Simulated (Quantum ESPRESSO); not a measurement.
# Mn2Sb: parallel and opposed starts

Does Mn2Sb prefer parallel or opposed moments, or none?

Main program and level: Quantum ESPRESSO 7.5; LDA; plane waves with GBRV 1.5 LDA potentials, no spin-orbit coupling.

### Step 1. The structure

It takes space group P4/nmm (No. 129, tetragonal). Conventional cell: a = 4.078 Å, b = 4.078 Å, c = 6.557 Å, α = 90.00°, β = 90.00°, γ = 90.00°. Mn has 4 Sb at 2.74 Å and 8 Mn at 2.79 to 2.88 Å nearest. Nearest to Mn lie 4 Mn at 2.79 Å and 5 Sb at 2.83 to 2.88 Å. Nearest to Sb lie 9 Mn at 2.74 to 2.88 Å. Farther neighbours are not listed.

The cell comes from the Crystallography Open Database.

### Step 2. Run 1 (ferro ++++)

The signs are those of the starting moments on the seeded atoms, the atoms that are given a moment.

pw.in reads:

```
&CONTROL
  calculation = 'scf'
  prefix = 'pwscf'
  outdir = './tmp'
  pseudo_dir = './pseudo'
  disk_io = 'nowf'
/
&SYSTEM
  ibrav = 0
  nat = 6
  ntyp = 2
  ecutwfc = 40
  ecutrho = 280
  nbnd = 64
  occupations = 'smearing'
  smearing = 'fd'
  degauss = 0.00734986
  nspin = 2
  starting_magnetization(1) = 0.2333
  starting_magnetization(2) = 0
/
&ELECTRONS
  conv_thr = 1.2d-08
  electron_maxstep = 150
  mixing_beta = 0.3
/
ATOMIC_SPECIES
Mn     54.9380 mn_lda_v1.5.uspp.F.UPF
Sb    121.7600 sb_lda_v1.4.uspp.F.UPF
CELL_PARAMETERS angstrom
   4.0780000000    0.0000000000    0.0000000000
   0.0000000000    4.0780000000    0.0000000000
   0.0000000000    0.0000000000    6.5570000000
ATOMIC_POSITIONS crystal
Mn      0.0000000000    0.0000000000    0.0000000000
Mn      0.5000000000    0.5000000000    0.0000000000
Mn      0.5000000000    0.0000000000    0.2897000000
Mn      0.0000000000    0.5000000000    0.7103000000
Sb      0.5000000000    0.0000000000    0.7207000000
Sb      0.0000000000    0.5000000000    0.2793000000
K_POINTS automatic
6 6 6 0 0 0
```

Command:

```sh
$ OMP_NUM_THREADS=1 mpirun -n 4 pw.x -nk 4 -in pw.in > pw.out
```

The program printed:

```text
Program PWSCF v.7.5 starts

     Message from routine setup:
     using ibrav=0 with symmetry is DISCOURAGED, use correct ibrav instead

     K-points division:     npool     =       4
     Subspace diagonalization in iterative solution of the eigenvalue problem:

     G-vector sticks info
     --------------------
     sticks:   dense  smooth     PW     G-vecs:    dense   smooth      PW
     Sum        1321     749    225                58185    25189    4195

     Using Slab Decomposition

     bravais-lattice index     =            0
     lattice parameter (alat)  =       7.7063  a.u.
     unit-cell volume          =     735.8617 (a.u.)^3
     number of atoms/cell      =            6
     number of atomic types    =            2
     number of electrons       =        90.00
     number of Kohn-Sham states=           64
     kinetic-energy cutoff     =      40.0000  Ry
     charge density cutoff     =     280.0000  Ry
     scf convergence threshold =      1.2E-08
     mixing beta               =       0.3000
     number of iterations used =            8  plain     mixing
     Exchange-correlation=  SLA  PZ   NOGX NOGC
                           (   1   1   0   0   0   0   0)

     celldm(1)=   7.706303  celldm(2)=   0.000000  celldm(3)=   0.000000
     celldm(4)=   0.000000  celldm(5)=   0.000000  celldm(6)=   0.000000

     crystal axes: (cart. coord. in units of alat)
               a(1) = (   1.000000   0.000000   0.000000 )
               a(2) = (   0.000000   1.000000   0.000000 )
               a(3) = (   0.000000   0.000000   1.607896 )

     reciprocal axes: (cart. coord. in units 2 pi/alat)
               b(1) = (  1.000000  0.000000  0.000000 )
               b(2) = (  0.000000  1.000000  0.000000 )
               b(3) = (  0.000000  0.000000  0.621931 )

     PseudoPot. # 1 for Mn read from file:
     mn_lda_v1.5.uspp.F.UPF
     Pseudo is Ultrasoft + core correction, Zval = 15.0
     Generated by new atomic code, or converted to UPF format
     Using radial grid of  859 points,  6 beta functions with:
                l(1) =   0
                l(2) =   0
                l(3) =   1
                l(4) =   1
                l(5) =   2
                l(6) =   2
     Q(r) pseudized with  8 coefficients,  rinner =    0.950   0.950   0.950
                                                       0.950   0.950

     PseudoPot. # 2 for Sb read from file:
     sb_lda_v1.4.uspp.F.UPF
     Pseudo is Ultrasoft + core correction, Zval = 15.0
     Generated by new atomic code, or converted to UPF format
     Using radial grid of  891 points,  6 beta functions with:
                l(1) =   0
                l(2) =   0
                l(3) =   1
                l(4) =   1
                l(5) =   2
                l(6) =   2
     Q(r) pseudized with  8 coefficients,  rinner =    1.350   1.350   1.350
                                                       1.350   1.350

     atomic species   valence    mass     pseudopotential
     Mn               15.00    54.93800     Mn( 1.00)
     Sb               15.00   121.76000     Sb( 1.00)

     Starting magnetic structure
     atomic species   magnetization
     Mn              0.233
     Sb              0.000

     16 Sym. Ops., with inversion, found ( 8 have fractional translation)

   Cartesian axes

     site n.     atom                  positions (alat units)
         1        Mn     tau(   1) = (   0.0000000   0.0000000   0.0000000  )
         2        Mn     tau(   2) = (   0.5000000   0.5000000   0.0000000  )
         3        Mn     tau(   3) = (   0.5000000   0.0000000   0.4658075  )
         4        Mn     tau(   4) = (   0.0000000   0.5000000   1.1420885  )
         5        Sb     tau(   5) = (   0.5000000   0.0000000   1.1588107  )
         6        Sb     tau(   6) = (   0.0000000   0.5000000   0.4490854  )

     number of k points=    40  Fermi-Dirac smearing, width (Ry)=  0.0073
                       cart. coord. in units 2pi/alat
        k(    1) = (   0.0000000   0.0000000   0.0000000), wk =   0.0046296
        k(    2) = (   0.0000000   0.0000000   0.1036551), wk =   0.0092593
        k(    3) = (   0.0000000   0.0000000   0.2073103), wk =   0.0092593
        k(    4) = (   0.0000000   0.0000000  -0.3109654), wk =   0.0046296
        k(    5) = (   0.0000000   0.1666667   0.0000000), wk =   0.0185185
        [... 35 further k-points ...]

     Dense  grid:    58185 G-vectors     FFT dimensions: (  48,  48,  72)

     Smooth grid:    25189 G-vectors     FFT dimensions: (  32,  32,  50)

     Check: negative core charge=   -0.000042
     Generating pointlists ...
     new r_m :   0.2772 (alat units)  2.1364 (a.u.) for type    1
     new r_m :   0.2772 (alat units)  2.1364 (a.u.) for type    2

     Initial potential from superposition of free atoms

     starting charge      85.9997, renormalised to      90.0000
     Starting wfcs are   70 randomized atomic wfcs

     Self-consistent Calculation

     iteration #  1     ecut=    40.00 Ry     beta= 0.30
     Davidson diagonalization with overlap
     ethr =  1.00E-02,  avg # of iterations =  4.3

     total energy              =   -1209.90254593 Ry
     estimated scf accuracy    <      14.63565899 Ry

     total magnetization       =     8.10 Bohr mag/cell
     absolute magnetization    =     8.31 Bohr mag/cell

     iteration #  2     ecut=    40.00 Ry     beta= 0.30
     Davidson diagonalization with overlap
     ethr =  1.00E-02,  avg # of iterations =  2.9

     total energy              =   -1209.53403201 Ry
     estimated scf accuracy    <      36.74943940 Ry

     total magnetization       =     7.89 Bohr mag/cell
     absolute magnetization    =     8.00 Bohr mag/cell

     iteration #  3     ecut=    40.00 Ry     beta= 0.30
     Davidson diagonalization with overlap
     ethr =  1.00E-02,  avg # of iterations =  2.0

     total energy              =   -1211.81862942 Ry
     estimated scf accuracy    <      46.72784629 Ry

     total magnetization       =     2.55 Bohr mag/cell
     absolute magnetization    =     2.81 Bohr mag/cell

     [... further iterations left out ...]

     iteration # 14     ecut=    40.00 Ry     beta= 0.30
     Davidson diagonalization with overlap
     ethr =  7.46E-09,  avg # of iterations =  2.3

     total energy              =   -1213.73805012 Ry
     estimated scf accuracy    <       0.00000268 Ry

     total magnetization       =    11.94 Bohr mag/cell
     absolute magnetization    =    12.49 Bohr mag/cell

     iteration # 15     ecut=    40.00 Ry     beta= 0.30
     Davidson diagonalization with overlap
     ethr =  2.98E-09,  avg # of iterations =  2.6

     total energy              =   -1213.73805141 Ry
     estimated scf accuracy    <       0.00000026 Ry

     total magnetization       =    11.95 Bohr mag/cell
     absolute magnetization    =    12.50 Bohr mag/cell

     iteration # 16     ecut=    40.00 Ry     beta= 0.30
     Davidson diagonalization with overlap
     ethr =  2.84E-10,  avg # of iterations =  2.0

     total energy              =   -1213.73805159 Ry
     estimated scf accuracy    <       0.00000009 Ry

     total magnetization       =    11.95 Bohr mag/cell
     absolute magnetization    =    12.50 Bohr mag/cell

     iteration # 17     ecut=    40.00 Ry     beta= 0.30
     Davidson diagonalization with overlap
     ethr =  1.00E-10,  avg # of iterations =  2.1

     Magnetic moment per site  (integrated on atomic sphere of radius R)
     atom   1 (R=0.277)  charge= 13.7577  magn=  2.4602
     atom   2 (R=0.277)  charge= 13.7577  magn=  2.4602
     atom   3 (R=0.277)  charge= 13.6105  magn=  3.4368
     atom   4 (R=0.277)  charge= 13.6105  magn=  3.4368
     atom   5 (R=0.277)  charge= 12.3792  magn= -0.0792
     atom   6 (R=0.277)  charge= 12.3792  magn= -0.0792

     End of self-consistent calculation

     [... lines left out ...]
     the Fermi energy is    13.3260 ev

!    total energy              =   -1213.73805165 Ry
     estimated scf accuracy    <          5.4E-09 Ry
     smearing contrib. (-TS)   =      -0.01661974 Ry
     internal energy E=F+TS    =   -1213.72143191 Ry

     The total energy is F=E-TS. E is the sum of the following terms:
     one-electron contribution =    -624.52155445 Ry
     hartree contribution      =     356.57674839 Ry
     xc contribution           =    -191.94582225 Ry
     ewald contribution        =    -753.83080361 Ry

     total magnetization       =    11.95 Bohr mag/cell
     absolute magnetization    =    12.50 Bohr mag/cell

     convergence has been achieved in  17 iterations

=------------------------------------------------------------------------------=
   JOB DONE.
=------------------------------------------------------------------------------=
```

The job ended after 78 s (4 MPI ranks of Intel Xeon Platinum 8488C (Sapphire Rapids), shared host; peak memory 0.8 GiB; 5.2 min of CPU time).

Spin moment in the atom's sphere by atom:

```
atom  spin moment in the atom's sphere (μB)
 Mn1                                   2.46
 Mn2                                   2.46
 Mn3                                   3.44
 Mn4                                   3.44
 Sb5                                  -0.08
 Sb6                                  -0.08
```

Read from the output:

```
smearing term TS       : 0.2261 eV
magnetization          : 11.95 μB
absolute magnetization : 12.50 μB
final state            : ferromagnetic
```

### Step 3. Start 2: antiferro ++−−

pw.in reads:

```
&CONTROL
  calculation = 'scf'
  prefix = 'pwscf'
  outdir = './tmp'
  pseudo_dir = './pseudo'
  disk_io = 'nowf'
/
&SYSTEM
  ibrav = 0
  nat = 6
  ntyp = 3
  ecutwfc = 40
  ecutrho = 280
  nbnd = 57
  occupations = 'smearing'
  smearing = 'fd'
  degauss = 0.00734986
  nspin = 2
  starting_magnetization(1) = 0.2333
  starting_magnetization(2) = -0.2333
  starting_magnetization(3) = 0
/
&ELECTRONS
  conv_thr = 1.2d-08
  electron_maxstep = 150
  mixing_beta = 0.3
/
ATOMIC_SPECIES
Mn1    54.9380 mn_lda_v1.5.uspp.F.UPF
Mn2    54.9380 mn_lda_v1.5.uspp.F.UPF
Sb    121.7600 sb_lda_v1.4.uspp.F.UPF
CELL_PARAMETERS angstrom
   4.0780000000    0.0000000000    0.0000000000
   0.0000000000    4.0780000000    0.0000000000
   0.0000000000    0.0000000000    6.5570000000
ATOMIC_POSITIONS crystal
Mn1     0.0000000000    0.0000000000    0.0000000000
Mn1     0.5000000000    0.5000000000    0.0000000000
Mn2     0.5000000000    0.0000000000    0.2897000000
Mn2     0.0000000000    0.5000000000    0.7103000000
Sb      0.5000000000    0.0000000000    0.7207000000
Sb      0.0000000000    0.5000000000    0.2793000000
K_POINTS automatic
6 6 6 0 0 0
```

The program printed:

```text
[banner, memory and clock lines left out]
Program PWSCF v.7.5 starts

     Message from routine setup:
     using ibrav=0 with symmetry is DISCOURAGED, use correct ibrav instead

     bravais-lattice index     =            0
     lattice parameter (alat)  =       7.7063  a.u.
     unit-cell volume          =     735.8617 (a.u.)^3
     number of atoms/cell      =            6
     number of atomic types    =            3
     number of electrons       =        90.00
     number of Kohn-Sham states=           57
     kinetic-energy cutoff     =      40.0000  Ry
     charge density cutoff     =     280.0000  Ry
     scf convergence threshold =      1.2E-08
     mixing beta               =       0.3000
     number of iterations used =            8  plain     mixing
     Exchange-correlation=  SLA  PZ   NOGX NOGC
                           (   1   1   0   0   0   0   0)

     celldm(1)=   7.706303  celldm(2)=   0.000000  celldm(3)=   0.000000
     celldm(4)=   0.000000  celldm(5)=   0.000000  celldm(6)=   0.000000

     crystal axes: (cart. coord. in units of alat)
               a(1) = (   1.000000   0.000000   0.000000 )
               a(2) = (   0.000000   1.000000   0.000000 )
               a(3) = (   0.000000   0.000000   1.607896 )

     reciprocal axes: (cart. coord. in units 2 pi/alat)
               b(1) = (  1.000000  0.000000  0.000000 )
               b(2) = (  0.000000  1.000000  0.000000 )
               b(3) = (  0.000000  0.000000  0.621931 )

     PseudoPot. # 1 for Mn read from file:
     mn_lda_v1.5.uspp.F.UPF
     Pseudo is Ultrasoft + core correction, Zval = 15.0

     PseudoPot. # 2 for Mn read from file:
     mn_lda_v1.5.uspp.F.UPF
     Pseudo is Ultrasoft + core correction, Zval = 15.0

     PseudoPot. # 3 for Sb read from file:
     sb_lda_v1.4.uspp.F.UPF
     Pseudo is Ultrasoft + core correction, Zval = 15.0

     atomic species   valence    mass     pseudopotential
     Mn1              15.00    54.93800     Mn( 1.00)
     Mn2              15.00    54.93800     Mn( 1.00)
     Sb               15.00   121.76000     Sb( 1.00)

     Starting magnetic structure
     atomic species   magnetization
     Mn1             0.233
     Mn2            -0.233
     Sb              0.000

     16 Sym. Ops., with inversion, found ( 8 have fractional translation)

   Cartesian axes

     site n.     atom                  positions (alat units)
         1        Mn1    tau(   1) = (   0.0000000   0.0000000   0.0000000  )
         2        Mn1    tau(   2) = (   0.5000000   0.5000000   0.0000000  )
         3        Mn2    tau(   3) = (   0.5000000   0.0000000   0.4658075  )
         4        Mn2    tau(   4) = (   0.0000000   0.5000000   1.1420885  )
         5        Sb     tau(   5) = (   0.5000000   0.0000000   1.1588107  )
         6        Sb     tau(   6) = (   0.0000000   0.5000000   0.4490854  )

     number of k points=    40  Fermi-Dirac smearing, width (Ry)=  0.0073
                       cart. coord. in units 2pi/alat
        k(    1) = (   0.0000000   0.0000000   0.0000000), wk =   0.0046296
        k(    2) = (   0.0000000   0.0000000   0.1036551), wk =   0.0092593
        k(    3) = (   0.0000000   0.0000000   0.2073103), wk =   0.0092593
        k(    4) = (   0.0000000   0.0000000  -0.3109654), wk =   0.0046296
        k(    5) = (   0.0000000   0.1666667   0.0000000), wk =   0.0185185
        [... 35 further k-points ...]

     Dense  grid:    58185 G-vectors     FFT dimensions: (  48,  48,  72)

     Smooth grid:    25189 G-vectors     FFT dimensions: (  32,  32,  50)

     Check: negative core charge=   -0.000042
     Generating pointlists ...
     new r_m :   0.2772 (alat units)  2.1364 (a.u.) for type    1
     new r_m :   0.2819 (alat units)  2.1723 (a.u.) for type    2
     new r_m :   0.2772 (alat units)  2.1364 (a.u.) for type    3

     Initial potential from superposition of free atoms

     starting charge      85.9997, renormalised to      90.0000
     Starting wfcs are   70 randomized atomic wfcs

     Self-consistent Calculation

     iteration #  1     ecut=    40.00 Ry     beta= 0.30
     Davidson diagonalization with overlap
     ethr =  1.00E-02,  avg # of iterations =  3.3

     total energy              =   -1210.19819039 Ry
     estimated scf accuracy    <      14.00428664 Ry

     total magnetization       =    -1.56 Bohr mag/cell
     absolute magnetization    =     9.55 Bohr mag/cell

     iteration #  2     ecut=    40.00 Ry     beta= 0.30
     Davidson diagonalization with overlap
     ethr =  1.00E-02,  avg # of iterations =  3.9

     total energy              =   -1209.56592865 Ry
     estimated scf accuracy    <      34.64298701 Ry

     total magnetization       =    -6.47 Bohr mag/cell
     absolute magnetization    =     8.01 Bohr mag/cell

     [... further iterations left out ...]

     iteration # 16     ecut=    40.00 Ry     beta= 0.30
     Davidson diagonalization with overlap
     ethr =  2.47E-10,  avg # of iterations =  4.1

     total energy              =   -1213.76312893 Ry
     estimated scf accuracy    <       0.00000016 Ry

     total magnetization       =    -2.51 Bohr mag/cell
     absolute magnetization    =    12.77 Bohr mag/cell

     iteration # 17     ecut=    40.00 Ry     beta= 0.30
     Davidson diagonalization with overlap
     ethr =  1.74E-10,  avg # of iterations =  2.0

     Magnetic moment per site  (integrated on atomic sphere of radius R)
     atom   1 (R=0.277)  charge= 13.7547  magn=  2.4518
     atom   2 (R=0.277)  charge= 13.7547  magn=  2.4518
     atom   3 (R=0.282)  charge= 13.6635  magn= -3.5921
     atom   4 (R=0.282)  charge= 13.6635  magn= -3.5921
     atom   5 (R=0.277)  charge= 12.3977  magn= -0.0181
     atom   6 (R=0.277)  charge= 12.3977  magn= -0.0181

     End of self-consistent calculation

     [... lines left out ...]
     the Fermi energy is    13.3484 ev

!    total energy              =   -1213.76312895 Ry
     estimated scf accuracy    <          9.1E-09 Ry
     smearing contrib. (-TS)   =      -0.01245663 Ry
     internal energy E=F+TS    =   -1213.75067232 Ry

     The total energy is F=E-TS. E is the sum of the following terms:
     one-electron contribution =    -624.11665185 Ry
     hartree contribution      =     356.12970007 Ry
     xc contribution           =    -191.93291693 Ry
     ewald contribution        =    -753.83080361 Ry

     total magnetization       =    -2.51 Bohr mag/cell
     absolute magnetization    =    12.77 Bohr mag/cell

     convergence has been achieved in  17 iterations
```

The job ended after 77 s (4 MPI ranks; peak memory 0.74 GiB; 5.1 min of CPU time).

Spin moment in the atom's sphere by atom:

```
atom  spin moment in the atom's sphere (μB)
 Mn1                                   2.45
 Mn2                                   2.45
 Mn3                                  -3.59
 Mn4                                  -3.59
 Sb5                                  -0.02
 Sb6                                  -0.02
```

This step gave:

```
smearing term TS       : 0.1695 eV
magnetization          : -2.508 μB
absolute magnetization : 12.77 μB
final state            : ferrimagnetic
```

[end of part 1 of 2]

[Logs and program files are shortened in this print: banners, set-up blocks, solver, clock and traceback lines can be left out without a mark of their own.]

[Logs are printed without paths, hosts, clocks, repeated set-up lines and the standing remarks that a program may print on its own settings, such as how far it seeks lower states.]

[Hosts, paths, dates, database ids (printed as entryN), source tags and the programs' standing remarks are cut or masked in the printed files.]

[Where a cell is said to come from a database of computed structures, the database is the Materials Project.]
